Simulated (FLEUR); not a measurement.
**How the volume moves the moments of FeCo (Wairauite)**

Wanted: the trend of the moments of FeCo (Wairauite) with the volume.

Method: LDA (VWN); all-electron FLAPW, Dirac cores, scalar-relativistic bands, in FLEUR MaX-R8.1.

## 1. The starting structure

It takes space group Pm-3m (No. 221, cubic). Conventional cell: a = 2.857 Å, b = 2.857 Å, c = 2.857 Å, α = 90.00°, β = 90.00°, γ = 90.00°. Nearest to Fe lie 8 Co at 2.47 Å. Nearest to Co lie 8 Fe at 2.47 Å. Farther neighbours are not listed.

## 2. Factor 1, start ferro ++

The scan starts at the cell as given.

All lengths change alike; the factor is that of the volume. Atoms keep their fractional places. Spheres, Kmax and the mesh are the same at all points, the spheres being those of the tightest cell. inpgen writes inp.xml from crystal.txt; cutoffs, mixing, functional, smearing and local orbitals are then set in the file. The k list default-1 (kpts.xml, not shown) is a Γ-centred 10×10×10 mesh; where the ranks do not divide the number of points, some are split in two of half the weight.

The input, inp.xml:

```
<?xml version="1.0" encoding="UTF-8" standalone="no"?>
<fleurInput fleurInputVersion="0.39">
   <comment>
      FeCo
   </comment>
   <calculationSetup>
      <cutoffs Kmax="3.76" Gmax="11.3" GmaxXC="11.3" numbands="0"/>
      <scfLoop itmax="110" minDistance="0.00002" maxIterBroyd="15" imix="Anderson" alpha="0.05" precondParam="0.0" spinf="2.0" sdNocoIR="T"/>
      <coreElectrons ctail="T" frcor="F" kcrel="0" coretail_lmax="0"/>
      <xcFunctional name="vwn" relativisticCorrections="F"/>
      <magnetism jspins="2"/>
      <soc l_soc="F" theta="0.0" phi="0.0" spav="F"/>
      <expertModes spex="0" secvar="F"/>
      <geometryOptimization l_f="F" forcealpha="1.0" forcemix="BFGS" epsdisp="0.00001" epsforce="0.00001"/>
      <ldaU l_linMix="F" mixParam="0.05" spinf="1.0"/>
   </calculationSetup>
   <cell>
      <bzIntegration valenceElectrons="33.0" mode="hist" fermiSmearingEnergy="0.00183747">
         <kPointListSelection listName="default-1"/>
         <xi:include xmlns:xi="http://www.w3.org/2001/XInclude" href="kpts.xml"> </xi:include>
      </bzIntegration>
      <xi:include xmlns:xi="http://www.w3.org/2001/XInclude" href="sym.xml"> </xi:include>
      <bulkLattice scale="1.0">
         <bravaisMatrix>
            <row-1>    5.3989475379821998     0.0000000000000000     0.0000000000000000</row-1>
            <row-2>    0.0000000000000000     5.3989475379821998     0.0000000000000000</row-2>
            <row-3>    0.0000000000000000     0.0000000000000000     5.3989475379821998</row-3>
         </bravaisMatrix>
      </bulkLattice>
   </cell>
   <atomSpecies>
      <species name="Iron (Fe) 2.801" element="Fe" atomicNumber="26">
         <mtSphere radius="2.18" gridPoints="721" logIncrement="0.017"/>
         <atomicCutoffs lmax="8" lnonsphr="6"/>
         <electronConfig flipSpins="F">
            <coreConfig>(1s1/2) (2s1/2) (2p1/2) (2p3/2)</coreConfig>
            <valenceConfig>(3s1/2) (3p1/2) (3p3/2) (4s1/2) (3d3/2) (3d5/2)</valenceConfig>
            <stateOccupation state="(3d3/2)" spinUp="1.4005" spinDown="0.9995"/>
            <stateOccupation state="(3d5/2)" spinUp="3.0" spinDown="0.6"/>
         </electronConfig>
         <energyParameters s="4" p="4" d="3" f="4"/>
         <lo type="SCLO" l="0" n="3" eDeriv="0"/>
         <lo type="SCLO" l="1" n="3" eDeriv="0"/>
      </species>
      <species name="Cobalt (Co2.000" element="Co" atomicNumber="27">
         <mtSphere radius="2.18" gridPoints="721" logIncrement="0.017"/>
         <atomicCutoffs lmax="8" lnonsphr="6"/>
         <electronConfig flipSpins="F">
            <coreConfig>(1s1/2) (2s1/2) (2p1/2) (2p3/2)</coreConfig>
            <valenceConfig>(3s1/2) (3p1/2) (3p3/2) (4s1/2) (3d3/2) (3d5/2)</valenceConfig>
            <stateOccupation state="(3d3/2)" spinUp="1.5" spinDown="1.3"/>
            <stateOccupation state="(3d5/2)" spinUp="3.0" spinDown="1.2"/>
         </electronConfig>
         <energyParameters s="4" p="4" d="3" f="4"/>
         <lo type="SCLO" l="0" n="3" eDeriv="0"/>
         <lo type="SCLO" l="1" n="3" eDeriv="0"/>
      </species>
   </atomSpecies>
   <atomGroups>
      <atomGroup species="Iron (Fe) 2.801">
         <relPos label="                   1">1.000/2.000 1.000/2.000 1.000/2.000</relPos>
         <force calculate="T" relaxXYZ="TTT"/>
      </atomGroup>
      <atomGroup species="Cobalt (Co2.000">
         <relPos label="                   2">.0000000000 .0000000000 .0000000000</relPos>
         <force calculate="T" relaxXYZ="TTT"/>
      </atomGroup>
   </atomGroups>
   <output dos="F" band="F" slice="F">
      <bandDOS minEnergy="-.5*Htr" maxEnergy="0.5*Htr" sigma="0.015" storeEVData="T"/>
      <plotting iplot="0" polar="F">
         <plot TwoD="T" vec1="  1.0  0.0  0.0" vec2="  0.0  1.0  0.0" vec3="  0.0  0.0  1.0" zero="  0.0  0.0  0.0" file="plot"/>
      </plotting>
      <moessbauerParams electricFieldGradient="F" isomerShift="F" coreHyperfine="F" valenceHyperfine="F"/>
   </output>
</fleurInput>
```

The input, crystal.txt:

```
FeCo
&input film=F cartesian=F /
2.85700000000  0.00000000000  0.00000000000
0.00000000000  2.85700000000  0.00000000000
0.00000000000  0.00000000000  2.85700000000
1.8897261246
1.0 1.0 1.0

2
26 0.50000000000  0.50000000000  0.50000000000 : 2.801
27 0.00000000000  0.00000000000  0.00000000000 : 2.000

&kpt div1=10 div2=10 div3=10 gamma=T /
```

On the command line:

```console
OMP_NUM_THREADS=1 inpgen -f crystal.txt > inpgen.log  # inp.xml is then edited as shown
OMP_NUM_THREADS=1 mpirun -n 4 fleur_MPI > fleur.log
```

Log:

```text
Welcome to FLEUR        (www.flapw.de)
      MaX-Release 8.1          (www.max-centre.eu)

 ========== k-point set info ==========
 Selected k-point list: default-1
 k-point list type: mesh
 10 x 10 x 10
 Number of k points: 56

 ------------Calculation Setup---------------------------
 Number of MPI-tasks      :            4
 Number of PE/node        :            4
 Number of OMP-threads    :            1
 k-points in parallel     :            4
 pe's per k-point         :            1
 No of k-point loops      :           14
 Eigenvalue solver        :       lapack
 Number of basis functions:          162
 Approximate size of matrices (H+S) per k-point:         0.000 GB
 --------------------------------------------------------
 Iteration:     1   Distance:      15.91659871 me/bohr^3
 Iteration:     2   Distance:      11.15721494 me/bohr^3
 Iteration:     3   Distance:      10.43290196 me/bohr^3
 Iteration:     4   Distance:       7.08138034 me/bohr^3
 Iteration:     5   Distance:       2.83175113 me/bohr^3
 Iteration:     6   Distance:       0.92781775 me/bohr^3
 Iteration:     7   Distance:       1.13057178 me/bohr^3
 Iteration:     8   Distance:       0.48774920 me/bohr^3
 Iteration:     9   Distance:       0.15751707 me/bohr^3
 Iteration:    10   Distance:       0.10932121 me/bohr^3
 Iteration:    11   Distance:       0.01794602 me/bohr^3
 Iteration:    12   Distance:       0.01057406 me/bohr^3
 Iteration:    13   Distance:       0.00311860 me/bohr^3
 Iteration:    14   Distance:       0.00531029 me/bohr^3
 Iteration:    15   Distance:       0.00028322 me/bohr^3
 Iteration:    16   Distance:       0.00026955 me/bohr^3
 Iteration:    17   Distance:       0.00026019 me/bohr^3
 Iteration:    18   Distance:       0.00014399 me/bohr^3
 Iteration:    19   Distance:       0.00002651 me/bohr^3
 Iteration:    20   Distance:       0.00000668 me/bohr^3

 ********************************************************************
 Run finished successfully
 Stop message:
   all done
 ********************************************************************

--- out.xml (last complete iteration) ---
<iteration numberForCurrentRun="   20" overallNumber="   20">
         [... left out ...]
         <bandgap value="0.0121340119" units="eV"/>
         <sumValenceSingleParticleEnergies value="-27.8768367099" units="Htr"/>
         <FermiEnergy value="0.3528346370" units="Htr"/>
         <valenceDensity>
            <mtCharges spin="1">
               <mtCharge atomType="1" total="8.6461415" s="1.1629388" p="3.1352646" d="4.3360100" f="0.0093324"/>
               <mtCharge atomType="2" total="8.7542048" s="1.1786554" p="3.1471491" d="4.4159669" f="0.0096647"/>
            </mtCharges>
            <mtCharges spin="2">
               <mtCharge atomType="1" total="5.8805026" s="1.1579565" p="3.1483138" d="1.5639135" f="0.0086114"/>
               <mtCharge atomType="2" total="6.9639937" s="1.1813391" p="3.1668999" d="2.6078421" f="0.0065627"/>
            </mtCharges>
            <spinDependentCharge spin="1" total="18.7533061" interstitial="1.3529599" mtSpheres="17.4003463"/>
            <spinDependentCharge spin="2" total="14.2466939" interstitial="1.4021975" mtSpheres="12.8444964"/>
            <totalCharge value="33.0000000000"/>
         </valenceDensity>
         [... left out ...]
         <magneticMomentsInMTSpheres units="muBohr">
            <globalMagMoment atomType="1" vec="0.00000   0.00000   2.76564"/>
            <localMagMoment atomType="1" vec="0.00000   0.00000   2.76564"/>
            <globalMagMoment atomType="2" vec="0.00000   0.00000   1.79021"/>
            <localMagMoment atomType="2" vec="0.00000   0.00000   1.79021"/>
         </magneticMomentsInMTSpheres>
         [... left out ...]
         <totalEnergy value="    -2661.7445636292" units="Htr">
            <sumOfEigenvalues value="    -1535.0514554662">
               <coreElectrons value="-1507.1746187562"/>
               <valenceElectrons value="-27.8768367099"/>
            </sumOfEigenvalues>
            <densityCoulombPotentialIntegral value="-4086.3834681093"/>
            <densityEffectivePotentialIntegral value="-4233.3249814683"/>
            <chargeDenXCDenIntegral value="-111.0063646515"/>
            <FockExchangeEnergyValence value="0.0000000000"/>
            <FockExchangeEnergyCore value="0.0000000000"/>
         [... left out ...]
            <tkbTimesEntropy value="0.0004799729"/>
            <freeEnergy value="-2661.7450436021"/>
            <extrapolationTo0K value="-2661.7448036157"/>
         </totalEnergy>
         <densityConvergence units="me/bohr^3">
            <chargeDensity spin="1" distance="0.0000046263"/>
            <chargeDensity spin="2" distance="0.0000043473"/>
            <overallChargeDensity distance="0.0000066769"/>
            <spinDensity distance="0.0000060019"/>
         </densityConvergence>
      </iteration>
```

Wall time 8.9 s (4 MPI ranks of Arm Neoverse V1, shared host); peak memory 0.17 GiB; 35 s of CPU time.

Numbers from this step:

```
free energy                                                       : -72429.7725 eV
program's band gap on this mesh (in a metal only a level spacing) : 0.01213 eV
magnetization                                                     : 4.507 μB
final state                                                       : ferromagnetic
largest moment                                                    : 2.766 μB
```

After 20 cycles the largest moment stands at 2.77 μB.

## 3. Factor 1, start antiferro q=(0,1/2,1/2) +-+-

The k list default-1 (kpts.xml, not shown) is a Γ-centred 10×5×10 mesh.

Changes to inp.xml since step 2:

```diff
@@ -17,3 +17,3 @@
    <cell>
-      <bzIntegration valenceElectrons="33.0" mode="hist" fermiSmearingEnergy="0.00183747">
+      <bzIntegration valenceElectrons="66.0" mode="hist" fermiSmearingEnergy="0.00183747">
          <kPointListSelection listName="default-1"/>
@@ -25,4 +25,4 @@
             <row-1>    5.3989475379821998     0.0000000000000000     0.0000000000000000</row-1>
-            <row-2>    0.0000000000000000     5.3989475379821998     0.0000000000000000</row-2>
-            <row-3>    0.0000000000000000     0.0000000000000000     5.3989475379821998</row-3>
+            <row-2>    0.0000000000000000    10.7978950759643997     0.0000000000000000</row-2>
+            <row-3>    0.0000000000000000     5.3989475379821998     5.3989475379821998</row-3>
          </bravaisMatrix>
@@ -39,2 +39,15 @@
             <stateOccupation state="(3d5/2)" spinUp="3.0" spinDown="0.6"/>
+         </electronConfig>
+         <energyParameters s="4" p="4" d="3" f="4"/>
+         <lo type="SCLO" l="0" n="3" eDeriv="0"/>
+         <lo type="SCLO" l="1" n="3" eDeriv="0"/>
+      </species>
+      <species name="Iron (Fe) -2.801" element="Fe" atomicNumber="26">
+         <mtSphere radius="2.18" gridPoints="721" logIncrement="0.017"/>
+         <atomicCutoffs lmax="8" lnonsphr="6"/>
+         <electronConfig flipSpins="F">
+            <coreConfig>(1s1/2) (2s1/2) (2p1/2) (2p3/2)</coreConfig>
+            <valenceConfig>(3s1/2) (3p1/2) (3p3/2) (4s1/2) (3d3/2) (3d5/2)</valenceConfig>
+            <stateOccupation state="(3d3/2)" spinUp="0.9995" spinDown="1.4005"/>
+            <stateOccupation state="(3d5/2)" spinUp="0.6" spinDown="3.0"/>
          </electronConfig>
@@ -57,2 +70,15 @@
       </species>
+      <species name="Cobalt (Co-2.000" element="Co" atomicNumber="27">
+         <mtSphere radius="2.18" gridPoints="721" logIncrement="0.017"/>
+         <atomicCutoffs lmax="8" lnonsphr="6"/>
+         <electronConfig flipSpins="F">
+            <coreConfig>(1s1/2) (2s1/2) (2p1/2) (2p3/2)</coreConfig>
+            <valenceConfig>(3s1/2) (3p1/2) (3p3/2) (4s1/2) (3d3/2) (3d5/2)</valenceConfig>
+            <stateOccupation state="(3d3/2)" spinUp="1.3" spinDown="1.5"/>
+            <stateOccupation state="(3d5/2)" spinUp="1.2" spinDown="3.0"/>
+         </electronConfig>
+         <energyParameters s="4" p="4" d="3" f="4"/>
+         <lo type="SCLO" l="0" n="3" eDeriv="0"/>
+         <lo type="SCLO" l="1" n="3" eDeriv="0"/>
+      </species>
    </atomSpecies>
@@ -60,3 +86,7 @@
       <atomGroup species="Iron (Fe) 2.801">
-         <relPos label="                   1">1.000/2.000 1.000/2.000 1.000/2.000</relPos>
+         <relPos label="                   1">1.000/2.000 .0000000000 1.000/2.000</relPos>
+         <force calculate="T" relaxXYZ="TTT"/>
+      </atomGroup>
+      <atomGroup species="Iron (Fe) -2.801">
+         <relPos label="                   2">1.000/2.000 1.000/2.000 1.000/2.000</relPos>
          <force calculate="T" relaxXYZ="TTT"/>
@@ -64,3 +94,7 @@
       <atomGroup species="Cobalt (Co2.000">
-         <relPos label="                   2">.0000000000 .0000000000 .0000000000</relPos>
+         <relPos label="                   3">.0000000000 .0000000000 .0000000000</relPos>
+         <force calculate="T" relaxXYZ="TTT"/>
+      </atomGroup>
+      <atomGroup species="Cobalt (Co-2.000">
+         <relPos label="                   4">.0000000000 1.000/2.000 .0000000000</relPos>
          <force calculate="T" relaxXYZ="TTT"/>
```

The input, crystal.txt:

```
FeCo
&input film=F cartesian=F /
2.85700000000  0.00000000000  0.00000000000
0.00000000000  5.71400000000  0.00000000000
0.00000000000  2.85700000000  2.85700000000
1.8897261246
1.0 1.0 1.0

4
26 0.50000000000  0.00000000000  0.50000000000 : 2.801
26 0.50000000000  0.50000000000  0.50000000000 : -2.801
27 0.00000000000  0.00000000000  0.00000000000 : 2.000
27 0.00000000000  0.50000000000  0.00000000000 : -2.000

&kpt div1=10 div2=5 div3=10 gamma=T /
```

Log:

```text
[banner, memory and clock lines left out]
Welcome to FLEUR        (www.flapw.de)
      MaX-Release 8.1          (www.max-centre.eu)

 ========== k-point set info ==========
 Selected k-point list: default-1
 k-point list type: mesh
 10 x 5 x 10
 Number of k points: 156

 [... set-up left out ...]
 Iteration:     1   Distance:      22.18697508 me/bohr^3
 Iteration:     2   Distance:      14.41163406 me/bohr^3
 Iteration:     3   Distance:      14.49203946 me/bohr^3
 Iteration:     4   Distance:      10.56481119 me/bohr^3
 Iteration:     5   Distance:      10.79297189 me/bohr^3
 Iteration:     6   Distance:       4.32489374 me/bohr^3
 Iteration:     7   Distance:       4.34971722 me/bohr^3
 Iteration:     8   Distance:       2.55979237 me/bohr^3
[... lines left out ...]
[... 31 iterations left out ...]
[... lines left out ...]
 Iteration:    46   Distance:       0.00005266 me/bohr^3
 Iteration:    47   Distance:       0.00004729 me/bohr^3
 Iteration:    48   Distance:       0.00004352 me/bohr^3
 Iteration:    49   Distance:       0.00003794 me/bohr^3
 Iteration:    50   Distance:       0.00003047 me/bohr^3
 Iteration:    51   Distance:       0.00001912 me/bohr^3

 ********************************************************************
 Run finished successfully
 Stop message:
   all done
 ********************************************************************

--- out.xml (last complete iteration) ---
<iteration numberForCurrentRun="   51" overallNumber="   51">
         [... left out ...]
         <bandgap value="0.0000000776" units="eV"/>
         <sumValenceSingleParticleEnergies value="-55.6464676621" units="Htr"/>
         <FermiEnergy value="0.3454465379" units="Htr"/>
         [... left out ...]
         <magneticMomentsInMTSpheres units="muBohr">
            <globalMagMoment atomType="1" vec="0.00000   0.00000   2.64776"/>
            <globalMagMoment atomType="2" vec="0.00000   0.00000  -2.64776"/>
            <globalMagMoment atomType="3" vec="0.00000   0.00000   0.58577"/>
            <globalMagMoment atomType="4" vec="0.00000   0.00000  -0.58577"/>
         </magneticMomentsInMTSpheres>
         [... left out ...]
         <totalEnergy value="    -5323.4524713981" units="Htr">
            <sumOfEigenvalues value="    -3070.0513577032">
               <coreElectrons value="-3014.4048900411"/>
               <valenceElectrons value="-55.6464676621"/>
            </sumOfEigenvalues>
         [... left out ...]
            <freeEnergy value="-5323.4544029197"/>
            <extrapolationTo0K value="-5323.4534371589"/>
         </totalEnergy>
         <densityConvergence units="me/bohr^3">
            <chargeDensity spin="1" distance="0.0000114373"/>
            <chargeDensity spin="2" distance="0.0000108333"/>
            <overallChargeDensity distance="0.0000114328"/>
            <spinDensity distance="0.0000191216"/>
         </densityConvergence>
      </iteration>
```

It took 4.1 min on 4 MPI ranks; peak memory 0.33 GiB; 16 min of CPU time.

Spin moment in the muffin-tin sphere by atom:

| atom | spin moment in the muffin-tin sphere (μB) |
| --- | --- |
| Fe1 | 2.65 |
| Fe2 | -2.65 |
| Co3 | 0.59 |
| Co4 | -0.59 |

Numbers from this step:

* free energy: -144858.5739 eV
* program's band gap on this mesh (in a metal only a level spacing): 7.76e-8 eV
* magnetization: 0 μB
* final state: antiferromagnetic

After 51 cycles the largest moment stands at 2.65 μB.

(Continued in part 2 of 2.)

[Logs and program files are shortened in this print: banners, set-up blocks, solver, clock and traceback lines can be left out without a mark of their own.]

[Logs are printed without paths, hosts, clocks, repeated set-up lines and the standing remarks that a program may print on its own settings, such as how far it seeks lower states.]

[Hosts, paths, dates, database ids (printed as entryN), source tags and the programs' standing remarks are cut or masked in the printed files.]

[Where a cell is said to come from a database of computed structures, the database is the Materials Project.]
